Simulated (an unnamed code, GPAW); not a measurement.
**Optical response of a layer of HfTe2 (model structure)**

Wanted: the polarisability per area and the absorbance of a HfTe2 (model structure) sheet. The cell was made here by substitution or stacking, whether or not such a phase is known. The cell is first relaxed with the unnamed code.

Program: GPAW 26.7.0. Level of theory: DFT, PBE, plane-wave PAW (GPAW data sets), scalar-relativistic, RPA, optical limit. Results are calculated unless marked as measured.

**1. The starting structure**

The cell holds 3 atoms: 1 Hf and 2 Te. Its edges and angles: a = 3.894 Å, b = 3.894 Å, c = 30.842 Å, α = 90.0°, β = 90.0°, γ = 60.0°. All Ti replaced by Hf in a single layer of TiTe2. Vacuum lies along c. The height across the vacuum is the one that the program set for its solve, not the one typed.

Structure file:

```cif
data_structure
_symmetry_space_group_name_H-M 'P 1'
_symmetry_Int_Tables_number 1
_cell_length_a 3.8939
_cell_length_b 3.8939
_cell_length_c 30.8422
_cell_angle_alpha 90.000
_cell_angle_beta 90.000
_cell_angle_gamma 60.000
_cell_volume 405.00
loop_
_atom_site_label
_atom_site_type_symbol
_atom_site_fract_x
_atom_site_fract_y
_atom_site_fract_z
_atom_site_occupancy
Hf1 Hf 0.33333 0.33333 0.31475 1
Te2 Te 0.00000 0.00000 0.37184 1
Te3 Te 0.66667 0.66667 0.25767 1
```

**2. Relaxation**

The structure was built or cut out here, so it is relaxed before any spectrum is computed.

This step: DFT, PBE, plane-wave PAW, default files, scalar-relativistic, relaxation (unnamed code).

The input, input.yaml:

```yaml
crystal:
  lattice:
    - [3.8939483919, -2.9e-09, 0.0]
    - [1.9469741984, 3.3722582269, 0.0]
    - [0.0, 0.0, 19.4153488]
  atoms:
    - { symbol: Hf, position: [0.3333333333, 0.3333333333, 0.5] }
    - { symbol: Te, position: [0.0, 0.0, 0.59067824] }
    - { symbol: Te, position: [0.6666666667, 0.6666666667, 0.40932176] }
  periodic: [true, true, false]
kpoints:
  mp_grid: { grid: [7, 7, 1] }
scf:
  occupations: { method: fermi_dirac, width: 0.05 }
hamiltonian:
  xc: pbe
output:
  forces: true
  stress: true
  write_density: true
  write_potential: true
  elf: true
  volumetric_format: npy
relax:
  f_tol: 0.02
  max_steps: 50
  cell: {}
```

Started as:

```sh
$ dft run input.yaml --threads 1 --pin off --max-ram 4096MiB --backend cpu --events-out ev --progress --plain --runs-dir out
```

Numbers of over 12 decimals in the logs are rounded to 6 here.

The log of the run:

```text
Warning: crystal.periodic: the lattice vector that does not repeat stood 0.000° off the slab's normal, 19.415 Å along it as the deck builds it. The run solves the slab on a vector along the normal, 30.842 Å long, with every atom where it was (on the deck's vector they left 15.89 Å outside them, and the widest stretch free of ions among them is 1.76 Å). A fractional position that the run reports is one of the run's ce [...]
crystal.periodic: the lattice vector that does not repeat stood 0.000° off the slab's normal, 19.415 Å along it as the deck builds it. The run solves the slab on a vector along the normal, 30.842 Å long, with every atom where it was (on the deck's vector they left 15.89 Å outside them, and the widest stretch free of ions among them is 1.76 Å). A fractional position that the run reports is one of the run's cell, which [...]
Engine: dft, x86_64-unknown-linux-gnu
Pseudopotentials: kind: paw
Pseudopotential: Hf, paw, valence charge 26, recommended cutoff 420 eV (normal), Hf.paw
Pseudopotential: Te, paw, valence charge 16, recommended cutoff 420 eV (normal), Te.paw
Functional definition: PBE
  parameter kappa = 0.804
  parameter beta = 0.066725
  exchange = pbe_x(kappa = kappa, mu = beta*pi^2/3)
  correlation = pbe_c(beta = beta)
Crystal: 3 atoms, lattice volume = 405.001 Å³
Basis set: ecut = 420 eV, 7975 PW (Γ), exchange–correlation on 54×54×432 points (8 copies of the dense FFT grid, shifted against one another)
Bands: 35, of which v1, the nominal top of the filled ones, is band 29 counted from 1 (28 counted from 0)
Symmetry: 12 space group operations
Space group: P-3m1 (ITA 164), of the structure as read, at distance tolerance 7.4e-5 Å
k-points: 8 of 49
Non-local potential: Hf, projectors of the file, l = 0: 3, l = 1: 2, l = 2: 2, l = 3: 3
Non-local potential: Te, projectors of the file, l = 0: 2, l = 1: 2, l = 2: 2, l = 3: 2
PAW form: soft (Blöchl's): semilocal exchange-correlation on the pseudo side does not see the compensation charge
PAW one-centre angular grid: Hf, 590 points (default); XC on 64 Gauss nodes
PAW one-centre angular grid: Te, 590 points (default); XC on 64 Gauss nodes
Initial density: superposition of atomic densities (neutral atoms: chi_scale 0, normalization atom), corrected by the library's trained network
Initial wavefunctions: pseudopotential atomic-orbital guess
Functional: x = pbe(κ = 0.804, μ = 0.219515), c = pbe(β = 0.066725)
SCF iter   1: F=—  HF=-29683.685896 eV  |F-HF|=—  |Δ(HF+E_count)|=         —  Δρ=8.04e-4  dr2=1.44e-2  ethr=1.77e-3  ⟨swp⟩=13.2  Hψ=1717  notcnv=0  defer=2
preconditioner: auto → LDOS  [insulator: Δε(μ)=0.295 eV  Ē_g=11.420 eV  σ=0.050 eV  W_gap=0.66  n_scr=60 (ndim 8)  ℏωp=10.1 eV  f_vac=0.761  D(μ)=1.13/eV (n_scr^D=6)  ε∞_Penn≈1.8  β→1.0]
SCF iter   2: F=—  HF=-29683.690897 eV  |F-HF|=—  |Δ(HF+E_count)|=   5.00e-3  Δρ=8.96e-4  dr2=1.96e-2  ethr=2.48e-5  ⟨swp⟩=3.9  Hψ=743  notcnv=0  defer=8
SCF iter   3: F=—  HF=-29683.687609 eV  |F-HF|=—  |Δ(HF+E_count)|=   3.29e-3  Δρ=1.31e-4  dr2=8.73e-5  ethr=2.48e-5  ⟨swp⟩=3.0  Hψ=555  notcnv=0  defer=8
SCF iter   4: F=—  HF=-29683.687724 eV  |F-HF|=—  |Δ(HF+E_count)|=   1.15e-4  Δρ=2.17e-5  dr2=1.24e-6  ethr=1.51e-7  ⟨swp⟩=3.2  Hψ=575  notcnv=0  defer=8
SCF iter   5: F=—  HF=-29683.687726 eV  |F-HF|=—  |Δ(HF+E_count)|=   2.67e-6  Δρ=7.22e-6  dr2=3.60e-7  ethr=2.14e-9  ⟨swp⟩=3.8  Hψ=629  notcnv=0  defer=8
SCF iter   6: F=-29683.687726 eV  HF=-29683.687726 eV  |F-HF|=3.97e-8  |Δ(HF+E_count)|=   1.63e-7  Δρ=2.78e-6  dr2=2.71e-8  ethr=1.72e-10  ⟨swp⟩=12.6  Hψ=2807  notcnv=0
SCF 1 converged in 6 iterations: F = -29683.687726 eV  dr2 = 2.71e-8
  greatest PAW one-centre occupation: 0.998 electrons in one spin orbital (limit 2), on the Hf atom at site 0 (counted from 0), in its partial waves of l = 0
relax step   1: F+E_penalty+E_count = -29683.68772645 eV  Δ(F+E_penalty+E_count) = +0.000e0 eV  max|allowed force component| = 4.475e-1 eV/Å  Δτ_max = 0.0000 Å  P = +2.340 N/m  Ω = 405.001 Å³  fix = [c, alpha, beta]  reactions: c +0.000 N/m  (6 SCF iters, dr2 threshold 1.00e-7 eV, accepted)
Crystal: 3 atoms, lattice volume = 417.216 Å³
Basis set: ecut = 420 eV, 8251 PW (Γ), exchange–correlation on 54×54×432 points (8 copies of the dense FFT grid, shifted against one another)
Initial density: handed on by an earlier stage of this run
Initial wavefunctions: those handed on with the density
iter 1 solved again at ethr=3.26e-4 eV; its pass at ethr=3.10e-3 eV (dr2=1.89e-1 eV) is discarded
SCF iter   1: F=—  HF=-29683.699663 eV  |F-HF|=—  |Δ(HF+E_count)|=         —  Δρ=3.15e-3  dr2=1.87e-1  ethr=3.26e-4  ⟨swp⟩=2.4  Hψ=1854  notcnv=0
preconditioner: auto → LDOS  [insulator: Δε(μ)=0.308 eV  Ē_g=11.241 eV  σ=0.050 eV  W_gap=0.66  n_scr=60 (ndim 8)  ℏωp=10.0 eV  f_vac=0.754  D(μ)=1.12/eV (n_scr^D=6)  ε∞_Penn≈1.8  β→1.0]
SCF iter   2: F=—  HF=-29683.705763 eV  |F-HF|=—  |Δ(HF+E_count)|=   6.10e-3  Δρ=3.19e-3  dr2=2.47e-1  ethr=3.22e-4  ⟨swp⟩=5.0  Hψ=519  notcnv=0
SCF iter   3: F=—  HF=-29683.671565 eV  |F-HF|=—  |Δ(HF+E_count)|=   3.42e-2  Δρ=4.52e-4  dr2=9.24e-4  ethr=3.22e-4  ⟨swp⟩=4.0  Hψ=521  notcnv=0
SCF iter   4: F=—  HF=-29683.670919 eV  |F-HF|=—  |Δ(HF+E_count)|=   6.47e-4  Δρ=1.96e-4  dr2=4.31e-4  ethr=1.59e-6  ⟨swp⟩=4.1  Hψ=710  notcnv=0  defer=1
SCF iter   5: F=—  HF=-29683.670840 eV  |F-HF|=—  |Δ(HF+E_count)|=   7.85e-5  Δρ=6.44e-5  dr2=2.87e-5  ethr=7.43e-7  ⟨swp⟩=3.2  Hψ=586  notcnv=0  defer=1
SCF iter   6: F=—  HF=-29683.670890 eV  |F-HF|=—  |Δ(HF+E_count)|=   4.96e-5  Δρ=2.79e-5  dr2=2.11e-6  ethr=4.94e-8  ⟨swp⟩=3.0  Hψ=591  notcnv=0  defer=1
SCF iter   7: F=—  HF=-29683.670892 eV  |F-HF|=—  |Δ(HF+E_count)|=   1.94e-6  Δρ=9.92e-6  dr2=8.51e-7  ethr=5.17e-10  ⟨swp⟩=15.5  Hψ=3010  notcnv=0
SCF iter   8: F=-29683.670892 eV  HF=-29683.670892 eV  |F-HF|=2.63e-8  |Δ(HF+E_count)|=   1.40e-7  Δρ=2.64e-6  dr2=4.00e-8  ethr=5.17e-10  ⟨swp⟩=11.0  Hψ=2371  notcnv=0
SCF 2 converged in 8 iterations: F = -29683.670892 eV  dr2 = 4.00e-8
  greatest PAW one-centre occupation: 0.998 electrons in one spin orbital (limit 2), on the Hf atom at site 0 (counted from 0), in its partial waves of l = 3
relax step   2: F+E_penalty+E_count = -29683.67089169 eV  Δ(F+E_penalty+E_count) = +1.683e-2 eV  max|allowed force component| = 7.074e-1 eV/Å  Δτ_max = 0.1031 Å  P = -0.925 N/m  Ω = 417.216 Å³  energy of the carried Pulay correction = -5.137e-4 eV  fix = [c, alpha, beta]  (8 SCF iters, dr2 threshold 3.00e-7 eV, rejected (line search))
Crystal: 3 atoms, lattice volume = 415.186 Å³
Basis set: ecut = 420 eV, 8203 PW (Γ), exchange–correlation on 54×54×432 points (8 copies of the dense FFT grid, shifted against one another)
iter 1 solved again at ethr=6.74e-5 eV; its pass at ethr=3.10e-3 eV (dr2=3.91e-2 eV) is discarded
SCF iter   1: F=—  HF=-29683.735234 eV  |F-HF|=—  |Δ(HF+E_count)|=         —  Δρ=1.85e-3  dr2=4.75e-2  ethr=6.74e-5  ⟨swp⟩=2.6  Hψ=1544  notcnv=0
eigensolver tolerance schedule calibrated: the retry pair's looser diagonalisation under-reported the residual by θ = 0.18 (0.11/decade); ethr = c·dr2/N_el runs at the constant in force after the calibration composes with the one it found (an armed cap, an earlier calibration), c = 8.8e-2
preconditioner: auto → LDOS  [insulator: Δε(μ)=0.290 eV  Ē_g=11.381 eV  σ=0.050 eV  W_gap=0.66  n_scr=60 (ndim 8)  ℏωp=10.0 eV  f_vac=0.760  D(μ)=1.14/eV (n_scr^D=6)  ε∞_Penn≈1.8  β→1.0]
SCF iter   2: F=—  HF=-29683.733817 eV  |F-HF|=—  |Δ(HF+E_count)|=   1.42e-3  Δρ=1.44e-3  dr2=4.11e-2  ethr=6.74e-5  ⟨swp⟩=4.2  Hψ=544  notcnv=0
SCF iter   3: F=—  HF=-29683.727847 eV  |F-HF|=—  |Δ(HF+E_count)|=   5.97e-3  Δρ=2.46e-4  dr2=7.26e-4  ethr=6.25e-5  ⟨swp⟩=3.1  Hψ=442  notcnv=0
SCF iter   4: F=—  HF=-29683.727729 eV  |F-HF|=—  |Δ(HF+E_count)|=   1.18e-4  Δρ=8.63e-5  dr2=1.95e-5  ethr=1.10e-6  ⟨swp⟩=3.2  Hψ=564  notcnv=0
SCF iter   5: F=—  HF=-29683.727700 eV  |F-HF|=—  |Δ(HF+E_count)|=   2.88e-5  Δρ=3.85e-5  dr2=6.20e-6  ethr=2.96e-8  ⟨swp⟩=3.0  Hψ=624  notcnv=0
SCF iter   6: F=—  HF=-29683.727807 eV  |F-HF|=—  |Δ(HF+E_count)|=   1.06e-4  Δρ=1.57e-5  dr2=6.94e-7  ethr=9.42e-9  ⟨swp⟩=3.0  Hψ=560  notcnv=0
SCF iter   7: F=—  HF=-29683.727808 eV  |F-HF|=—  |Δ(HF+E_count)|=   1.27e-6  Δρ=4.13e-6  dr2=7.94e-8  ethr=1.05e-9  ⟨swp⟩=3.0  Hψ=631  notcnv=0
SCF iter   8: F=—  HF=-29683.727808 eV  |F-HF|=—  |Δ(HF+E_count)|=   6.40e-8  Δρ=1.14e-6  dr2=4.05e-9  ethr=1.21e-10  ⟨swp⟩=2.9  Hψ=566  notcnv=0
SCF iter   9: F=—  HF=-29683.727808 eV  |F-HF|=—  |Δ(HF+E_count)|=   1.41e-8  Δρ=2.17e-7  dr2=2.44e-10  ethr=6.15e-12  ⟨swp⟩=3.1  Hψ=644  notcnv=0
SCF iter  10: F=-29683.727808 eV  HF=-29683.727808 eV  |F-HF|=1.89e-10  |Δ(HF+E_count)|=  4.04e-10  Δρ=6.10e-8  dr2=1.19e-11  ethr=1.00e-12  ⟨swp⟩=7.8  Hψ=1992  notcnv=0
SCF 3 converged in 10 iterations: F = -29683.727808 eV  dr2 = 1.19e-11
relax step   3: F+E_penalty+E_count = -29683.72780806 eV  Δ(F+E_penalty+E_count) = -4.008e-2 eV  max|allowed force component| = 1.455e-2 eV/Å  Δτ_max = 0.0273 Å  P = +0.518 N/m  Ω = 415.186 Å³  energy of the carried Pulay correction = -4.294e-4 eV  fix = [c, alpha, beta]  reactions: c +0.000 N/m  (10 SCF iters, accepted)
[...]
relax step   4: F+E_penalty+E_count = -29683.73126039 eV  Δ(F+E_penalty+E_count) = -3.452e-3 eV  max|allowed force component| = 4.268e-4 eV/Å  Δτ_max = 0.0138 Å  P = +0.041 N/m  Ω = 421.453 Å³  energy of the carried Pulay correction = -6.883e-4 eV  fix = [c, alpha, beta]  reactions: c +0.000 N/m  (5 SCF iters, dr2 threshold 3.00e-7 eV, accepted)
Initial wavefunctions: pseudopotential atomic-orbital guess (no wavefunctions were taken with the density)
iter 1 solved again at ethr=1.35e-7 eV; its pass at ethr=3.10e-3 eV (dr2=7.86e-5 eV) is discarded
SCF iter   1: F=—  HF=-29683.728213 eV  |F-HF|=—  |Δ(HF+E_count)|=         —  Δρ=1.19e-4  dr2=1.77e-6  ethr=1.35e-7  ⟨swp⟩=6.9  Hψ=2780  notcnv=0
preconditioner: auto → LDOS  [insulator: Δε(μ)=0.416 eV  Ē_g=11.353 eV  σ=0.050 eV  W_gap=0.67  n_scr=60 (ndim 8)  ℏωp=9.9 eV  f_vac=0.760  D(μ)=1.10/eV (n_scr^D=6)  ε∞_Penn≈1.8  β→1.0]
SCF iter   2: F=—  HF=-29683.731935 eV  |F-HF|=—  |Δ(HF+E_count)|=   3.72e-3  Δρ=9.41e-6  dr2=3.59e-7  ethr=3.04e-9  ⟨swp⟩=4.0  Hψ=714  notcnv=0
SCF iter   3: F=—  HF=-29683.731893 eV  |F-HF|=—  |Δ(HF+E_count)|=   4.24e-5  Δρ=8.05e-6  dr2=1.11e-7  ethr=6.20e-10  ⟨swp⟩=3.2  Hψ=645  notcnv=0
SCF iter   4: F=—  HF=-29683.731926 eV  |F-HF|=—  |Δ(HF+E_count)|=   3.34e-5  Δρ=2.45e-6  dr2=1.17e-8  ethr=1.92e-10  ⟨swp⟩=3.0  Hψ=635  notcnv=0
SCF iter   5: F=—  HF=-29683.731934 eV  |F-HF|=—  |Δ(HF+E_count)|=   7.79e-6  Δρ=4.93e-7  dr2=1.36e-9  ethr=2.01e-11  ⟨swp⟩=3.1  Hψ=575  notcnv=0
SCF iter   6: F=—  HF=-29683.731935 eV  |F-HF|=—  |Δ(HF+E_count)|=   5.47e-7  Δρ=1.33e-7  dr2=8.22e-11  ethr=2.34e-12  ⟨swp⟩=2.9  Hψ=485  notcnv=0
SCF iter   7: F=-29683.731935 eV  HF=-29683.731935 eV  |F-HF|=1.63e-9  |Δ(HF+E_count)|=   3.67e-8  Δρ=5.34e-8  dr2=1.29e-11  ethr=1.00e-12  ⟨swp⟩=13.0  Hψ=1923  notcnv=0
SCF 5 converged in 7 iterations: F = -29683.731935 eV  dr2 = 1.29e-11
relax step   5: F+E_penalty+E_count = -29683.73193470 eV  Δ(F+E_penalty+E_count) = -6.743e-4 eV  max|allowed force component| = 4.556e-4 eV/Å  Δτ_max = 0.0000 Å  P = +0.040 N/m  Ω = 421.453 Å³  fix = [c, alpha, beta]  reactions: c +0.000 N/m  stress off target by 3.97e-2 N/m on what of the cell is left free  SCF on the basis re-selected at this cell (its energy is not comparable with the rows above)  (7 SCF iters)
basis re-selected at this cell: Δ(F+E_penalty+E_count) = -6.743e-4 eV, ΔP = -0.001 N/m vs the last step (what re-selecting the basis moved, of the pressure what is left beyond the Pulay correction that the steps carried, after the strain that the cell walked since its last selection, with what the two solves' SCF thresholds leave and, on support functions, any second-order correction that the steps lacked; it is no m [...]
SCF converged after 7 iterations
Free energy (F): -29683.731935 eV
Harris-Foulkes:  -29683.731935 eV  (|F-HF|=1.63e-9)
Internal energy: -29683.723797 eV  (E = F + TS)
E sigma→0 (E₀):  -29683.727866 eV
Entropy (-TS):   -0.008138 eV (-2.713 meV/atom)
Fermi energy:    -4.753511 eV
--- Per-component energies (eV) ---
  E_band       = -1572.460695
  E_kinetic    = 780.570962
  E_local      = -144284.547854  (includes V_loc(G=0)·N_el)
  E_nonlocal   = -1864.560480
  E_hartree    = 71801.694460
  E_xc         = -547.207292
  E_vxc        = -472.601993  (∫ρ·V_xc dr)
  E_paw        = -16251.483170  (= ΣΔE_a)
  E_vpaw       = 665.289558  (= ΣTr[D̂ρ^β])
  E_aug_tail   = -0.000396  (compensation charges beyond the density's cutoff)
  E_ewald      = 60681.809974
  E_smearing   = -0.008138  (= −TS)
  E_closure    = 0.000000  (closes the sum)
  Σ components = -29683.731935   (vs F -29683.731935, Δ=0.00e0)
--- Forces (eV/Å), atoms counted from 1 ---
  atom   1  Hf    -0.00000000     0.00000000     0.00000000
  atom   2  Te     0.00000000     0.00000000    -0.00045555
  atom   3  Te    -0.00000000    -0.00000000     0.00045555
  max |Σ_I F_I| component: 2.31e-18 eV/Å
--- 2D stress c σ (N/m, compression-positive) ---
        0.039658      -0.000000      -0.000000
       -0.000000       0.039658      -0.000000
       -0.000000      -0.000000       0.000000
  P = ½ c Tr σ = 0.0397 N/m
--- Band table (eV; the first three rows and the last of 8) ---
  k-point 0: bands = [... 25 lower, -6.7893, -6.1672, -4.4199, -4.4199, -3.8286, -3.8286, -3.7573, -0.9775, ... 2 higher]
  k-point 1: bands = [... 25 lower, -6.7377, -6.0318, -5.7758, -5.1346, -3.9902, -3.1237, -3.0917, -1.4948, ... 2 higher]
  k-point 2: bands = [... 25 lower, -7.6291, -6.7457, -6.0036, -5.6880, -4.4702, -2.6158, -2.5746, -1.3003, ... 2 higher]
  k-point 7: bands = [... 25 lower, -7.9896, -7.2464, -7.0398, -6.7656, -3.2763, -2.9172, -2.4083, -1.4341, ... 2 higher]
  the weakly bound empty levels are not read free of the cell's end (no_gap_told)
--- Relaxed structure (4 steps of the walk, 3 accepted, 1 SCFs on fresh bases) ---
  F+E_penalty+E_count = -29683.73193470 eV   max|allowed force component| = 4.556e-4 eV/Å   (the final SCF, on the basis selected at the relaxed cell)
  cell:  # Å, volume = 421.4526 Å³
    - [3.972248, -2.922107857556369e-9, 0]
    - [1.986124, 3.440068, 0]
    - [0, 0, 30.842199]
  atoms:
    - { symbol: Hf, position: [0.333333, 0.333333, 0.314753] }
    - { symbol: Te, position: [1.2848729995860975e-19, 1.2848729995861043e-19, 0.372274] }
    - { symbol: Te, position: [0.666667, 0.666667, 0.257232] }
```

Run time: 34 s. Hardware: 1 thread of Intel Xeon Platinum 8488C (Sapphire Rapids), shared host; peak memory 0.67 GiB.

With the open boundary the program solves in a cell lengthened to 30.8 Å along the normal; volumes below are of that cell.

Step by step:

```csv
step,energy less that of the first step (eV),largest force component (eV/Å),volume (Å³)
1,0.0000,0.4475,405.00
2,0.0168,0.7074,417.22
3,-0.0401,0.0145,415.19
4,-0.0435,0.0004,421.45
5*,-0.0442,0.0005,421.45
```

Relaxation steps marked * repeat the geometry before them on a plane-wave basis chosen anew for their cell, so energy and pressure can jump there. Relaxation step 2 was tried and not accepted.

The run keeps the 12 symmetry operations that it works with, so distortions that break them were not tested.

```csv
cell as run,before,after,change
a (Å),3.894,3.972,+2.0 %
b (Å),3.894,3.972,+2.0 %
```

The atoms that moved most (Å, along periodic axes as changes of fractional coordinates times the final cell, across vacuum about the mean position):

```csv
atom,dx,dy,dz,length
Te2,0.000,0.000,0.014,0.014
Te3,0.000,0.000,-0.014,0.014
```

Final coordinates:

```xyz
3
Lattice="3.9722 0.0000 0.0000 1.9861 3.4401 0.0000 0.0000 0.0000 30.8422" Properties=species:S:1:pos:R:3
Hf    1.9861    1.1467    9.7077
Te    0.0000    0.0000   11.4817
Te    3.9722    2.2934    7.9336
```

The relaxation ends with a largest force component of 4.6e-4 eV/Å.

(Continued in part 2 of 2.)

[Machine, clock and banner lines and Python warnings are left out of the logs.]

[Logs are printed without paths, hosts, clocks, repeated set-up lines and the standing remarks that a program may print on its own settings, such as how far it seeks lower states.]

[Hosts, paths, dates, database ids (printed as entryN), source tags and the programs' standing remarks are cut or masked in the printed files.]
